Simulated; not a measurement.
## SiO2 (P3_121): V_O-Zr_Si, q = +1

Aim: the structure, spin and electronic states of V_O-Zr_Si in SiO2 (P3_121) with charge +1. The model is a cell of 72 host atoms with 1 site emptied and Zr put on another atom's site.

Calculated with an electronic-structure code; plane-wave PAW DFT, r2SCAN; relaxation and single points of a defect supercell at fixed charge in a uniform background.

## (1) The structure

The cell holds 71 atoms: 23 Si, 47 O and 1 Zr. Its edges and angles: a = 9.842 Å, b = 9.842 Å, c = 10.833 Å, α = 90.0°, β = 90.0°, γ = 120.0°. It derives from SiO2 (space group P3_121). Nearest the centre at fractional (0.279, 0.347, 0.529): Zr10 at 0.81 Å, O9 at 2.02 Å, O15 at 2.02 Å, O4 at 2.04 Å, Si29 at 2.31 Å, O14 at 3.02 Å, Si2 at 3.20 Å, O34 at 3.29 Å. The cell carries charge +1.

The host's dielectric constants go in as inputs: (2.49, 2.49, 2.52) for the electrons alone, (4.64, 4.64, 4.86) with the ions, computed on the host (DFPT, PBEsol, on the r2SCAN cell), and a cell off the functional's own equilibrium shifts the ionic part.

The cell's shortest repeat is 9.8 Å.

Spin is on, and the cell's moment is fixed at 1 μB.

## (2) Relaxing the atoms, r2SCAN

Each atom starts 0.05 Å or so off its site in a random direction. Forces are taken at one point at (¼, ¼, ¼). The cell holds 1 electron fewer than the neutral one, with a uniform background that keeps it neutral on the whole. The electron count is odd, so at least one spin is unpaired; this run locks the moment at 1 μB.

qp1_M1.relax/input.yaml

```yaml
crystal:
  lattice:
    - [9.84220413, 0.0, 0.0]
    - [-4.92110207, 8.52359881, 0.0]
    - [0.0, 0.0, 10.83306953]
  atoms:
    - { symbol: Si, position: [0.26551436, 0.26551436, 0.0] }
    - { symbol: Si, position: [0.0, 0.23448564, 0.33333333] }
    - { symbol: Si, position: [0.23448564, 0.0, 0.16666667] }
    - { symbol: O, position: [0.13451903, 0.2066065, 0.39229212] }
    - { symbol: O, position: [0.2933935, 0.42791253, 0.05895878] }
    - { symbol: O, position: [0.07208747, 0.36548097, 0.22562545] }
    - { symbol: O, position: [0.2066065, 0.13451903, 0.10770788] }
    - { symbol: O, position: [0.36548097, 0.07208747, 0.27437455] }
    - { symbol: O, position: [0.42791253, 0.2933935, 0.44104122] }
    - { symbol: Zr, position: [0.26551436, 0.26551436, 0.5] }
    - { symbol: Si, position: [0.0, 0.23448564, 0.83333333] }
    - { symbol: Si, position: [0.23448564, 0.0, 0.66666667] }
    - { symbol: O, position: [0.13451903, 0.2066065, 0.89229212] }
    - { symbol: O, position: [0.07208747, 0.36548097, 0.72562545] }
    - { symbol: O, position: [0.2066065, 0.13451903, 0.60770788] }
    - { symbol: O, position: [0.36548097, 0.07208747, 0.77437455] }
    - { symbol: O, position: [0.42791253, 0.2933935, 0.94104122] }
    - { symbol: Si, position: [0.26551436, 0.76551436, 0.0] }
    - { symbol: Si, position: [0.0, 0.73448564, 0.33333333] }
    - { symbol: Si, position: [0.23448564, 0.5, 0.16666667] }
    - { symbol: O, position: [0.13451903, 0.7066065, 0.39229212] }
    - { symbol: O, position: [0.2933935, 0.92791253, 0.05895878] }
    - { symbol: O, position: [0.07208747, 0.86548097, 0.22562545] }
    - { symbol: O, position: [0.2066065, 0.63451903, 0.10770788] }
    - { symbol: O, position: [0.36548097, 0.57208747, 0.27437455] }
    - { symbol: O, position: [0.42791253, 0.7933935, 0.44104122] }
    - { symbol: Si, position: [0.26551436, 0.76551436, 0.5] }
    - { symbol: Si, position: [0.0, 0.73448564, 0.83333333] }
    - { symbol: Si, position: [0.23448564, 0.5, 0.66666667] }
    - { symbol: O, position: [0.13451903, 0.7066065, 0.89229212] }
    - { symbol: O, position: [0.2933935, 0.92791253, 0.55895878] }
    - { symbol: O, position: [0.07208747, 0.86548097, 0.72562545] }
    - { symbol: O, position: [0.2066065, 0.63451903, 0.60770788] }
    - { symbol: O, position: [0.36548097, 0.57208747, 0.77437455] }
    - { symbol: O, position: [0.42791253, 0.7933935, 0.94104122] }
    - { symbol: Si, position: [0.76551436, 0.26551436, 0.0] }
    - { symbol: Si, position: [0.5, 0.23448564, 0.33333333] }
    - { symbol: Si, position: [0.73448564, 0.0, 0.16666667] }
    - { symbol: O, position: [0.63451903, 0.2066065, 0.39229212] }
    - { symbol: O, position: [0.7933935, 0.42791253, 0.05895878] }
    - { symbol: O, position: [0.57208747, 0.36548097, 0.22562545] }
    - { symbol: O, position: [0.7066065, 0.13451903, 0.10770788] }
    - { symbol: O, position: [0.86548097, 0.07208747, 0.27437455] }
    - { symbol: O, position: [0.92791253, 0.2933935, 0.44104122] }
    - { symbol: Si, position: [0.76551436, 0.26551436, 0.5] }
    - { symbol: Si, position: [0.5, 0.23448564, 0.83333333] }
    - { symbol: Si, position: [0.73448564, 0.0, 0.66666667] }
    - { symbol: O, position: [0.63451903, 0.2066065, 0.89229212] }
    - { symbol: O, position: [0.7933935, 0.42791253, 0.55895878] }
    - { symbol: O, position: [0.57208747, 0.36548097, 0.72562545] }
    - { symbol: O, position: [0.7066065, 0.13451903, 0.60770788] }
    - { symbol: O, position: [0.86548097, 0.07208747, 0.77437455] }
    - { symbol: O, position: [0.92791253, 0.2933935, 0.94104122] }
    - { symbol: Si, position: [0.76551436, 0.76551436, 0.0] }
    - { symbol: Si, position: [0.5, 0.73448564, 0.33333333] }
    - { symbol: Si, position: [0.73448564, 0.5, 0.16666667] }
    - { symbol: O, position: [0.63451903, 0.7066065, 0.39229212] }
    - { symbol: O, position: [0.7933935, 0.92791253, 0.05895878] }
    - { symbol: O, position: [0.57208747, 0.86548097, 0.22562545] }
    - { symbol: O, position: [0.7066065, 0.63451903, 0.10770788] }
    - { symbol: O, position: [0.86548097, 0.57208747, 0.27437455] }
    - { symbol: O, position: [0.92791253, 0.7933935, 0.44104122] }
    - { symbol: Si, position: [0.76551436, 0.76551436, 0.5] }
    - { symbol: Si, position: [0.5, 0.73448564, 0.83333333] }
    - { symbol: Si, position: [0.73448564, 0.5, 0.66666667] }
    - { symbol: O, position: [0.63451903, 0.7066065, 0.89229212] }
    - { symbol: O, position: [0.7933935, 0.92791253, 0.55895878] }
    - { symbol: O, position: [0.57208747, 0.86548097, 0.72562545] }
    - { symbol: O, position: [0.7066065, 0.63451903, 0.60770788] }
    - { symbol: O, position: [0.86548097, 0.57208747, 0.77437455] }
    - { symbol: O, position: [0.92791253, 0.7933935, 0.94104122] }
  host:
    repeats: [2, 2, 2]
    atoms:
      - { symbol: Si, position: [0.53102872, 0.53102872, 0.0] }
      - { symbol: Si, position: [0.0, 0.46897128, 0.66666667] }
      # ... 7 more atoms of the perfect host
total_charge: 1
basis:
  ecutwfc: 500
  xc_grid: 2
hamiltonian:
  xc: r2scan
  pseudopotentials: { kind: paw, paw: { folder: soft_1 } }
kpoints:
  mp_grid: { grid: [1, 1, 1], shift: [0.25, 0.25, 0.25] }
magnetization:
  spin_polarized: true
  initial_magnetization: 1
  spin_locking: { lock_magnetization: hard }
scf:
  occupations: { method: fixed }
  max_iter: 60
output:
  forces: true
  charged_corrections:
    epsilon: [2.49, 2.49, 2.52]
    static_epsilon: [4.64, 4.64, 4.86]
    defect_position: [0.279454, 0.346713, 0.529479]
relax:
  f_tol: 0.02
  max_steps: 80
  random_displacement: { amplitude: 0.05, seed: 8711 }
checkpoint:
  write: "../qp1_M1.relax.run"
  compress: false
  write_wavefunctions: true
  write_every: 100000
```

Run with:

```sh
dft run input.yaml --threads 8 --pin off --max-ram 15073MiB --backend cpu --events-out ev --progress --plain --runs-dir out
```

Numbers of over 12 decimals in the logs are rounded to 6 here.

What it wrote:

```text
[... repeated set-up lines and file paths are left out, and long positions are rounded to six places ...]
Warning: This run holds its total moment fixed (magnetization.spin_locking.lock_magnetization: hard) and mixes its density by anderson or broyden (scf.mixing.algorithm, typed or taken by auto). [...]
Engine: dft, aarch64-unknown-linux-gnu
Pseudopotentials: kind: paw
Pseudopotential: Si, paw, valence charge 4, recommended cutoff 500 eV (meta_gga), soft_1/Si.paw
Pseudopotential: O, paw, valence charge 6, recommended cutoff 500 eV (meta_gga), soft_1/O.paw
Pseudopotential: Zr, paw, valence charge 12, recommended cutoff 500 eV (meta_gga), soft_1/Zr.paw
Functional definition: r2SCAN
  parameter k0 = 0.174
  parameter k1 = 0.065
  parameter a1 = 4.9479
  exchange = r2scan_x(k0 = k0, k1 = k1, a1 = a1)
  correlation = r2scan_c
Crystal: 71 atoms, lattice volume = 908.797 Å³
Basis set: ecut = 500 eV, 23025 PW (Γ), exchange–correlation on 144×144×160 points (8 copies of the dense FFT grid, shifted against one another)
Bands: 264, of which v1, the nominal top of the filled ones, is band 193 counted from 1 (192 counted from 0)
Symmetry: 1 space group operations
k-points: 1
Non-local potential: Si, projectors of the file, l = 0: 2, l = 1: 2, l = 2: 1
Non-local potential: O, projectors of the file, l = 0: 2, l = 1: 2, l = 2: 1
Non-local potential: Zr, projectors of the file, l = 0: 3, l = 1: 2, l = 2: 2, l = 3: 1
PAW form: soft (Blöchl's): semilocal exchange-correlation on the pseudo side does not see the compensation charge
PAW frozen core: Si, regenerated for the run's functional (the file was generated under x = pbe(κ = 0.804, μ = 0.219515), c = pbe(β = 0.066725))
PAW frozen core: O, regenerated for the run's functional (the file was generated under x = pbe(κ = 0.804, μ = 0.219515), c = pbe(β = 0.066725))
PAW frozen core: Zr, regenerated for the run's functional (the file was generated under x = pbe(κ = 0.804, μ = 0.219515), c = pbe(β = 0.066725))
PAW one-centre angular grid: Si, 302 points (default); XC on 160 Gauss nodes
PAW one-centre angular grid: O, 302 points (default); XC on 160 Gauss nodes
PAW one-centre angular grid: Zr, 590 points (default); XC on 160 Gauss nodes
Initial density: superposition of atomic densities (chi_scale 0.1, normalization cell, long waves kept (reshape's long-wave potential 0.56 eV rms))
Starting moments: Σ|m| = 1 μB on 71 of 71 sites
Initial wavefunctions: pseudopotential atomic-orbital guess
Functional: x = r2scan, c = r2scan; τ floored in thin density (d = 2e-4 eV/Å³)
SCF iter   1: F=—  HF=-45739.227241 eV  |F-HF|=—  |Δ(HF+E_count)|=         —  Δρ=6.77e-2 (↑6.70e-2 ↓6.77e-2)  dr2=1.60e2  dr2_τ=4.41e0  dr2_m=1.28e-1  M=1.000 μB ∫|m|=1.047 μB  β_m=1.20  ethr=3.10e-3  ⟨swp⟩=5.0  Hψ=1728  notcnv=0  defer=138
preconditioner: auto → Resta (q_TF=auto, 2.364 Å⁻¹)  ε∞=2.6  [insulator: Δε(μ)=1.171 eV  Ē_g=18.587 eV  n_scr=212 (ndim 8)  ℏωp=23.9 eV  f_vac=0.003  ε∞_Penn≈2.6]
spin=Collinear: Resta preconditioning applied to the charge; magnetization (m = ρ↑ − ρ↓) channel mixes plain (no charge-response kernel on spin).
SCF iter   2: F=—  HF=-45706.506273 eV  |F-HF|=—  |Δ(HF+E_count)|=    3.27e1  Δρ=3.39e-2 (↑3.36e-2 ↓3.39e-2)  dr2=4.38e1  dr2_τ=4.42e-1  dr2_m=1.77e-2  M=1.000 μB ∫|m|=1.095 μB  β_m=1.20  ethr=3.10e-3  ⟨swp⟩=4.0  Hψ=948  notcnv=0  defer=138  κ⁻¹=1.0e0(r=1)
SCF iter   3: F=—  HF=-45701.743374 eV  |F-HF|=—  |Δ(HF+E_count)|=    4.76e0  Δρ=1.64e-2 (↑1.64e-2 ↓1.63e-2)  dr2=5.38e0  dr2_τ=1.02e-1  dr2_m=6.45e-3  M=1.000 μB ∫|m|=1.091 μB  β_m=1.20  ethr=3.10e-3  ⟨swp⟩=4.0  Hψ=1144  notcnv=0  defer=138  κ⁻¹=5.3e-2(r=2)
SCF iter   4: F=—  HF=-45702.167022 eV  |F-HF|=—  |Δ(HF+E_count)|=   4.24e-1  Δρ=1.03e-2 (↑1.03e-2 ↓1.03e-2)  dr2=1.73e0  dr2_τ=4.17e-2  dr2_m=1.23e-3  M=1.000 μB ∫|m|=1.133 μB  β_m=1.20  ethr=1.40e-3  ⟨swp⟩=3.0  Hψ=746  notcnv=0  defer=139  κ⁻¹=8.0e-3(r=3)
SCF iter   5: F=—  HF=-45702.411973 eV  |F-HF|=—  |Δ(HF+E_count)|=   2.45e-1  Δρ=1.94e-3 (↑1.87e-3 ↓1.94e-3)  dr2=1.35e-1  dr2_τ=1.69e-3  dr2_m=1.28e-3  M=1.000 μB ∫|m|=1.105 μB  β_m=1.20  ethr=4.48e-4  ⟨swp⟩=4.0  Hψ=645  notcnv=0  defer=139  κ⁻¹=5.7e-4(r=4)
SCF iter   6: F=—  HF=-45702.437893 eV  |F-HF|=—  |Δ(HF+E_count)|=   2.59e-2  Δρ=1.07e-3 (↑1.07e-3 ↓9.95e-4)  dr2=3.21e-2  dr2_τ=5.93e-4  dr2_m=4.01e-4  M=1.000 μB ∫|m|=1.071 μB  β_m=1.20  ethr=3.50e-5  ⟨swp⟩=3.0  Hψ=786  notcnv=0  defer=139  κ⁻¹=3.0e-4(r=5)
SCF iter   7: F=—  HF=-45702.446125 eV  |F-HF|=—  |Δ(HF+E_count)|=   8.23e-3  Δρ=4.46e-4 (↑4.46e-4 ↓4.31e-4)  dr2=4.37e-3  dr2_τ=1.19e-4  dr2_m=5.88e-5  M=1.000 μB ∫|m|=1.070 μB  β_m=1.20  ethr=8.33e-6  ⟨swp⟩=4.0  Hψ=789  notcnv=0  defer=139  κ⁻¹=3.0e-5(r=6)
SCF iter   8: F=—  HF=-45702.449315 eV  |F-HF|=—  |Δ(HF+E_count)|=   3.19e-3  Δρ=2.60e-4 (↑2.55e-4 ↓2.60e-4)  dr2=1.45e-3  dr2_τ=3.51e-5  dr2_m=7.46e-6  M=1.000 μB ∫|m|=1.065 μB  β_m=1.20  ethr=1.13e-6  ⟨swp⟩=2.5  Hψ=865  notcnv=0  defer=139  κ⁻¹=8.5e-6(r=7)
SCF iter   9: F=—  HF=-45702.450575 eV  |F-HF|=—  |Δ(HF+E_count)|=   1.26e-3  Δρ=7.57e-5 (↑7.57e-5 ↓7.50e-5)  dr2=1.32e-4  dr2_τ=2.92e-6  dr2_m=2.86e-6  M=1.000 μB ∫|m|=1.065 μB  β_m=1.20  ethr=3.76e-7  ⟨swp⟩=2.0  Hψ=782  notcnv=0  defer=139  κ⁻¹=1.5e-6(r=8)
SCF iter  10: F=—  HF=-45702.450711 eV  |F-HF|=—  |Δ(HF+E_count)|=   1.36e-4  Δρ=3.56e-5 (↑3.56e-5 ↓3.45e-5)  dr2=2.89e-5  dr2_τ=6.40e-7  dr2_m=1.57e-7  M=1.000 μB ∫|m|=1.065 μB  β_m=1.20  ethr=3.44e-8  ⟨swp⟩=2.0  Hψ=779  notcnv=0  defer=139  κ⁻¹=5.9e-7(r=8)
SCF iter  11: F=—  HF=-45702.450730 eV  |F-HF|=—  |Δ(HF+E_count)|=   1.91e-5  Δρ=1.71e-5 (↑1.66e-5 ↓1.71e-5)  dr2=6.32e-6  dr2_τ=1.75e-7  dr2_m=6.33e-8  M=1.000 μB ∫|m|=1.065 μB  β_m=1.20  ethr=2.60e-9  ⟨swp⟩=4.5  Hψ=1575  notcnv=0  κ⁻¹=1.4e-6(r=8)
SCF iter  12: F=-45702.450738 eV  HF=-45702.450736 eV  |F-HF|=1.43e-6  |Δ(HF+E_count)|=   6.12e-6  Δρ=7.53e-6 (↑7.53e-6 ↓7.49e-6)  dr2=1.30e-6  dr2_τ=3.25e-8  dr2_m=4.38e-9  M=1.000 μB ∫|m|=1.065 μB  ethr=1.64e-9  ⟨swp⟩=3.5  Hψ=1302  notcnv=0
SCF 1 converged in 12 iterations: F = -45702.450738 eV  dr2 = 1.30e-6
  greatest PAW one-centre occupation: 1.008 electrons in one spin orbital (limit 2), on the Zr atom at site 9 (counted from 0), in its partial waves of l = 0
relax step   1: F+E_penalty+E_count = -45702.45073754 eV  Δ(F+E_penalty+E_count) = +0.000e0 eV  max|allowed force component| = 1.833e1 eV/Å  Δτ_max = 0.0000 Å  (12 SCF iters, dr2 threshold 1.00e-5 eV, accepted)
[... the SCF cycles and remarks between the steps are left out from here to the last step ...]
[...]
relax step   5: F+E_penalty+E_count = -45711.82653277 eV  Δ(F+E_penalty+E_count) = +2.268e-2 eV  max|allowed force component| = 8.142e-1 eV/Å  Δτ_max = 0.1419 Å  (8 SCF iters, dr2 threshold 1.12e-5 eV, rejected (line search))
relax step   6: F+E_penalty+E_count = -45711.88018251 eV  Δ(F+E_penalty+E_count) = -3.097e-2 eV  max|allowed force component| = 1.059e-1 eV/Å  Δτ_max = 0.0697 Å  (10 SCF iters, accepted)
relax step   7: F+E_penalty+E_count = -45711.88154544 eV  Δ(F+E_penalty+E_count) = -1.363e-3 eV  max|allowed force component| = 6.734e-2 eV/Å  Δτ_max = 0.0110 Å  (7 SCF iters, dr2 threshold 7.06e-7 eV, accepted)
relax step   8: F+E_penalty+E_count = -45711.88164610 eV  Δ(F+E_penalty+E_count) = -1.007e-4 eV  max|allowed force component| = 6.194e-2 eV/Å  Δτ_max = 0.0140 Å  (8 SCF iters, accepted)
relax step   9: F+E_penalty+E_count = -45711.88229458 eV  Δ(F+E_penalty+E_count) = -6.485e-4 eV  max|allowed force component| = 1.670e-2 eV/Å  Δτ_max = 0.0134 Å  (7 SCF iters, dr2 threshold 1.55e-6 eV, accepted)
iter 1 solved again at ethr=9.57e-11 eV; its pass at ethr=3.10e-3 eV (dr2=3.69e-7 eV) is discarded
SCF iter   1: F=—  HF=-45711.882294 eV  |F-HF|=—  |Δ(HF+E_count)|=         —  Δρ=4.10e-6 (↑4.10e-6 ↓4.04e-6)  dr2=3.68e-7  dr2_τ=9.02e-9  dr2_m=1.76e-9  M=1.000 μB ∫|m|=1.073 μB  β_m=1.20  ethr=9.57e-11  ⟨swp⟩=1.0  Hψ=1202  notcnv=0  defer=133
SCF iter   2: F=—  HF=-45711.882294 eV  |F-HF|=—  |Δ(HF+E_count)|=   1.92e-7  Δρ=2.99e-6 (↑2.99e-6 ↓2.99e-6)  dr2=2.17e-7  dr2_τ=4.72e-9  dr2_m=5.30e-11  M=1.000 μB ∫|m|=1.073 μB  β_m=1.20  ethr=9.57e-11  ⟨swp⟩=2.0  Hψ=398  notcnv=0  defer=133  κ⁻¹=1.0e0(r=1)
SCF iter   3: F=-45711.882295 eV  HF=-45711.882295 eV  |F-HF|=2.48e-8  |Δ(HF+E_count)|=   2.70e-7  Δρ=8.18e-7 (↑8.14e-7 ↓8.18e-7)  dr2=2.69e-8  dr2_τ=4.47e-10  dr2_m=2.87e-10  M=1.000 μB ∫|m|=1.073 μB  ethr=2.60e-11  ⟨swp⟩=2.0  Hψ=1606  notcnv=0
SCF 10 converged in 3 iterations: F = -45711.882295 eV  dr2 = 2.69e-8
relax step  10: F+E_penalty+E_count = -45711.88229466 eV  Δ(F+E_penalty+E_count) = -7.455e-8 eV  max|allowed force component| = 1.655e-2 eV/Å  Δτ_max = 0.0000 Å  (3 SCF iters, accepted)
NSCF: frozen V_eff on 1 k-points
the band table was solved once a step of the walk had ended and its energy, with any forces and stress, was formed, with the checks that follow a solve (2868 applications of the Hamiltonian). They found nothing against the state; [...]
iter 1 solved again at ethr=7.01e-12 eV; its pass at ethr=3.10e-3 eV (dr2=2.70e-8 eV) is discarded
SCF iter   1: F=—  HF=-45711.882295 eV  |F-HF|=—  |Δ(HF+E_count)|=         —  Δρ=8.18e-7 (↑8.15e-7 ↓8.18e-7)  dr2=2.70e-8  dr2_τ=4.47e-10  dr2_m=2.87e-10  M=1.000 μB ∫|m|=1.073 μB  β_m=1.20  ethr=7.01e-12  ⟨swp⟩=1.0  Hψ=1468  notcnv=0
SCF iter   2: F=-45711.882295 eV  HF=-45711.882295 eV  |F-HF|=1.57e-8  |Δ(HF+E_count)|=   1.16e-8  Δρ=5.95e-7 (↑5.95e-7 ↓5.94e-7)  dr2=1.62e-8  dr2_τ=1.45e-10  dr2_m=1.07e-11  M=1.000 μB ∫|m|=1.073 μB  ethr=7.01e-12  ⟨swp⟩=2.5  Hψ=922  notcnv=0
SCF 11 converged in 2 iterations: F = -45711.882295 eV  dr2 = 1.62e-8
NSCF: frozen V_eff on 1 k-points
the band table was solved once a step of the walk had ended and its energy, with any forces and stress, was formed, with the checks that follow a solve (1855 applications of the Hamiltonian). They found nothing against the state; [...]
SCF converged after 2 iterations
Stability not checked: this state was not tested for a lower state beside it, because the mixer in use, unlike msr1, does not test its closes by its own steps (another_mixer; see scf.mixing.algorithm and scf.lower_state_search)
Magnetization: 1.0000 μB (193.0000 up, 192.0000 down)
Absolute magnetization: 1.0776 μB (∫|ρ↑−ρ↓|, with the PAW one-centre terms)
Spin contamination: 0.0027 ħ² per cell (⟨S²⟩ above its minimum at these occupations)
Per-site moments (μB) at R_I (Å): [(-7.234222009138302e-6, 0.665329), (0.000153453, 0.661701), (1.0023419297924747e-5, 0.664663), [... 68 left out ...]
Free energy (F): -45711.882295 eV
Harris-Foulkes:  -45711.882295 eV  (|F-HF|=1.57e-8)
Internal energy: -45711.882295 eV  (E = F + TS)
E sigma→0 (E₀):  -45711.882295 eV
Fermi energy:    3.253690 (↑ 3.253690, ↓ 2.208030) eV
--- Per-component energies (eV) ---
  E_band       = -2046.495995
  E_kinetic    = 9478.352493
  E_local      = -23808.350614  (includes V_loc(G=0)·N_el)
  E_nonlocal   = 2989.216863
  E_hartree    = 8736.055986
  E_xc         = -4735.840144
  E_vxc        = -6256.292922  (∫ρ·V_xc dr)
  E_paw        = -22697.460867  (= ΣΔE_a)
  E_vpaw       = -2312.976393  (= ΣTr[D̂ρ^β])
  E_aug_tail   = 0.013244  (compensation charges beyond the density's cutoff)
  E_vtau       = 391.429757  (kinetic-family band-sum trace: ∫τ·v_τ [+ j·A + Jᵃ·Aᵃ] dr)
  E_ewald      = -15670.445320
  E_core_change = -3.423936  (= ΣΔE_core)
  E_smearing   = -0.000000  (= −TS)
  E_closure    = -0.000000  (closes the sum)
  E_deformation_potential = 12.032148  (in the stress; not in F)
  Σ components = -45711.882295   (vs F -45711.882295, Δ=0.00e0)
--- Forces (eV/Å), atoms counted from 1 ---
  atom   1  Si     0.00379030    -0.00283701     0.00095986
  atom   2  Si    -0.00150446     0.00220813     0.00113281
  [... 1 atom left out ...]
  atom   4  O      0.01395116     0.00073766     0.00932066
  [... 4 atoms left out ...]
  atom   9  O      0.00796464    -0.00425804     0.00674187
  atom  10  Zr    -0.01140649     0.00111404    -0.01654201
  [... 3 atoms left out ...]
  atom  14  O     -0.00011072    -0.00806962     0.00503261
  atom  15  O      0.00723146    -0.01142526     0.00463346
  [... 13 atoms left out ...]
  atom  29  Si     0.00506987     0.00214182    -0.00159576
  [... 3 atoms left out ...]
  atom  33  O     -0.00226871     0.00173024    -0.00265832
  atom  34  O     -0.00319034    -0.00035034     0.00090966
  [... 9 atoms left out ...]
  atom  44  O     -0.00434807    -0.00023583    -0.00688610
  [... 27 atoms left out ...]
  max |Σ_I F_I| component: 1.90e-3 eV/Å
--- Charged-cell corrections in eV (Makov–Payne, q = +1.000 e, ε = [4.640, 4.640, 4.860]) ---
  F (periodic)     = -45711.882295  (uncorrected; the corrections below are reported, never added to it)
  E_corr1          = +0.447975  (monopole, q²α_M/2ε̄L, of the cell on which ε is isotropic)
  F Makov-Payne    = -45711.434320  (F + E_corr1; no measured alignment; for a localised charge, not one spread in a band: unchecked)
  no potential alignment in this run, which stands beside a crystal: run the host's input off dft write-host-input, and read the two finished runs by dft place-levels (neither reads a slab, a wire or a sheet, whose cell leaves a vacuum)
--- Band table (eV) ---
  k-point 0 ↑: bands = ["-46.6539", "-24.3941", "-24.3637", "-24.2210", [... 256 left out ...] "14.7942", "14.8941", "14.9098", "14.9861"]
  k-point 0 ↓: bands = ["-46.5524", "-24.3166", "-24.2971", "-24.0329", [... 256 left out ...] "14.8366", "14.9078", "14.9401", "14.9953"]
--- Relaxed structure (10 steps of the walk, 9 accepted, 0 SCFs on fresh bases) ---
  F+E_penalty+E_count = -45711.88229466 eV   max|allowed force component| = 1.655e-2 eV/Å
  atoms:
    - { symbol: Si, position: [0.272302, 0.271355, 0.002454] }
    - { symbol: Si, position: [-0.008149, 0.233467, 0.324574] }
    [... 1 atom left out ...]
    - { symbol: O, position: [0.134988, 0.213133, 0.376224] }
    [... 4 atoms left out ...]
    - { symbol: O, position: [0.464384, 0.311967, 0.436497] }
    - { symbol: Zr, position: [0.283852, 0.303847, 0.506734] }
    [... 3 atoms left out ...]
    - { symbol: O, position: [0.069592, 0.363541, 0.725323] }
    - { symbol: O, position: [0.208404, 0.138761, 0.625537] }
    [... 13 atoms left out ...]
    - { symbol: Si, position: [0.227072, 0.514840, 0.680599] }
    [... 3 atoms left out ...]
    - { symbol: O, position: [0.202554, 0.640670, 0.607358] }
    - { symbol: O, position: [0.363949, 0.578257, 0.780406] }
    [... 9 atoms left out ...]
    - { symbol: O, position: [0.937065, 0.297315, 0.442069] }
    [... 27 atoms left out ...]
```

It took 3.3 min on 8 threads of Arm Neoverse V2, shared host; peak memory 3.7 GiB.

[end of part 1 of 2]

[Logs are printed without paths, hosts, clocks, repeated set-up lines and the standing remarks that a program may print on its own settings, such as how far it seeks lower states.]

[Hosts, paths, dates, database ids (printed as entryN), source tags and the programs' standing remarks are cut or masked in the printed files.]

[A defect's name tells the site on which it was built; relaxed atoms can leave that site.]

[For some hosts the program warned that the k-mesh of the response run may be too coarse for force constants and the static dielectric constant; such warnings are not shown here.]
